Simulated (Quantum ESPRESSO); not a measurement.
# Cl K edge of CdCl2 (R-3m): cell size and cost

How large a supercell does the Cl K edge of CdCl2 (R-3m) need, and what does it cost? The absorber has 3 Cd at 2.66 Å (pyramidal, site symmetry 3m).

The runs were made apart and are set side by side; the one with the holes farthest apart serves as the reference. All curves get a further Gaussian of 1.5 eV full width, so that line shapes and meshes matter less.

The database entry behind the starting cell has ideal inner coordinates that were not refined, so it need not match the best structure at ambient conditions.

## Step 1: Cost and result by level

| run | hole distance (Å) | k mesh | core time | raw zero (eV) | zero less the added terms (eV) | r.m.s. from the reference after the best shift (%) |
| --- | --- | --- | --- | --- | --- | --- |
| XSpectra LDA, 9 atoms | 6.2 | 4×4×4 | 14 min | 2825.9 | 2808.1 | 3 |
| XSpectra LDA, 12 atoms | 7.3 | 4×4×4 | 15 min | 2826.0 | 2808.2 | - |

Times are from shared hosts. The zero: total-energy differences plus the lowest empty eigenvalue of the charged cell, less 17.8 eV, the free-atom term for the hole's spin; LDA puts this hole about 10 eV below PBE, itself good to a few eV.

| E (eV) | XSpectra LDA, 9 atoms | XSpectra LDA, 12 atoms |
| --- | --- | --- |
| -2.00 | 0.08 | 0.08 |
| -1.25 | 0.11 | 0.12 |
| -0.50 | 0.20 | 0.22 |
| 0.25 | 0.47 | 0.53 |
| 1.00 | 0.96 | 1.04 |
| 1.75 | 1.14 | 1.13 |
| 2.50 | 0.77 | 0.74 |
| 3.25 | 0.60 | 0.60 |
| 4.00 | 0.83 | 0.84 |
| 4.75 | 1.20 | 1.17 |
| 5.50 | 1.49 | 1.45 |
| 6.25 | 1.57 | 1.58 |
| 7.00 | 1.45 | 1.51 |
| 7.75 | 1.19 | 1.20 |
| 8.50 | 0.90 | 0.87 |
| 9.25 | 0.73 | 0.69 |
| 10.00 | 0.67 | 0.63 |
| 10.75 | 0.67 | 0.63 |
| 11.50 | 0.70 | 0.67 |
| 12.25 | 0.72 | 0.72 |
| 13.00 | 0.76 | 0.78 |
| 13.75 | 0.83 | 0.86 |
| 14.50 | 0.94 | 0.95 |
| 15.25 | 1.06 | 1.06 |
| 16.00 | 1.18 | 1.17 |
| 16.75 | 1.26 | 1.26 |
| 17.50 | 1.27 | 1.27 |
| 18.25 | 1.23 | 1.23 |
| 19.00 | 1.17 | 1.15 |
| 19.75 | 1.11 | 1.09 |
| 20.50 | 1.07 | 1.05 |
| 21.25 | 1.05 | 1.04 |
| 22.00 | 1.04 | 1.04 |
| 22.75 | 1.03 | 1.03 |
| 23.50 | 1.03 | 1.02 |
| 24.25 | 1.04 | 1.03 |
| 25.00 | 1.06 | 1.06 |
| 25.75 | 1.09 | 1.09 |
| 26.50 | 1.13 | 1.13 |
| 27.25 | 1.17 | 1.16 |
| 28.00 | 1.20 | 1.19 |
| 28.75 | 1.21 | 1.20 |
| 29.50 | 1.20 | 1.19 |
| 30.25 | 1.18 | 1.17 |
| 31.00 | 1.16 | 1.14 |
| 31.75 | 1.13 | 1.11 |

## Step 2: Reading

The smallest cell differs from the reference by 3 % r.m.s. after a shift of 0.0 eV, so it already gives the shape. Its highest intensity below 16 eV lies at 6.2 eV against 6.4 eV. Whether the reference itself is converged wasn't tested.

 Lifetime broadening is put in by hand, and intensities beyond about 20 eV depend on it. Some cells keep the holes under 6.5 Å apart, so shapes are probably not fully converged. The structures are entries of the Crystallography Open Database, used as given.

Source: calculation with Quantum ESPRESSO.

Measured cost of this study's runs, whether or not they are used above (LDA, CdCl2), on shared hosts:

| program | run | atoms | k-mesh | cutoff | core hole | hardware | wall time |
| --- | --- | --- | --- | --- | --- | --- | --- |
| Quantum ESPRESSO's pw.x | SCF | 3 | 8×8×8 | 51 Ry | – | 8 MPI ranks of Arm Neoverse V2 | 24 s |
| Quantum ESPRESSO's pw.x | SCF | 12 | 3×3×3 | 51 Ry | – | 8 MPI ranks of Arm Neoverse V2 | 24 s |
| Quantum ESPRESSO's pw.x | SCF | 12 | 3×3×3 | 51 Ry | FCH | 8 MPI ranks of Arm Neoverse V2 | 26 s |
| Quantum ESPRESSO's xspectra.x | absorption spectrum | 12 | 4×4×4 | 51 Ry | FCH | 8 MPI ranks of Arm Neoverse V2 | 88 s |
| Quantum ESPRESSO's pw.x | SCF | 12 | 3×3×3 | 51 Ry | XCH | 8 MPI ranks of Arm Neoverse V2 | 29 s |
| Quantum ESPRESSO's pw.x | SCF | 3 | 8×8×8 | 51 Ry | – | 4 MPI ranks of Arm Neoverse V2 | 41 s |
| Quantum ESPRESSO's pw.x | SCF | 9 | 3×4×4 | 51 Ry | – | 4 MPI ranks of Arm Neoverse V2 | 56 s |
| Quantum ESPRESSO's ld1.x | pseudopotential | 9 | – | – | FCH | 1 thread of Arm Neoverse V2 | 0.67 s |
| Quantum ESPRESSO's pw.x | SCF | 9 | 3×4×4 | 51 Ry | FCH | 4 MPI ranks of Arm Neoverse V2 | 63 s |
| Quantum ESPRESSO's xspectra.x | absorption spectrum | 9 | 4×4×4 | 51 Ry | FCH | 4 MPI ranks of Arm Neoverse V2 | 2.5 min |
| Quantum ESPRESSO's pw.x | SCF | 9 | 3×4×4 | 51 Ry | XCH | 4 MPI ranks of Arm Neoverse V2 | 63 s |

Each time is that of one step. Some steps read the files of earlier runs, which need not all be listed here.

[Hosts, paths, dates, database ids (printed as entryN), source tags and the programs' standing remarks are cut or masked in the printed files.]

[This study's Quantum ESPRESSO runs used version 7.5.]
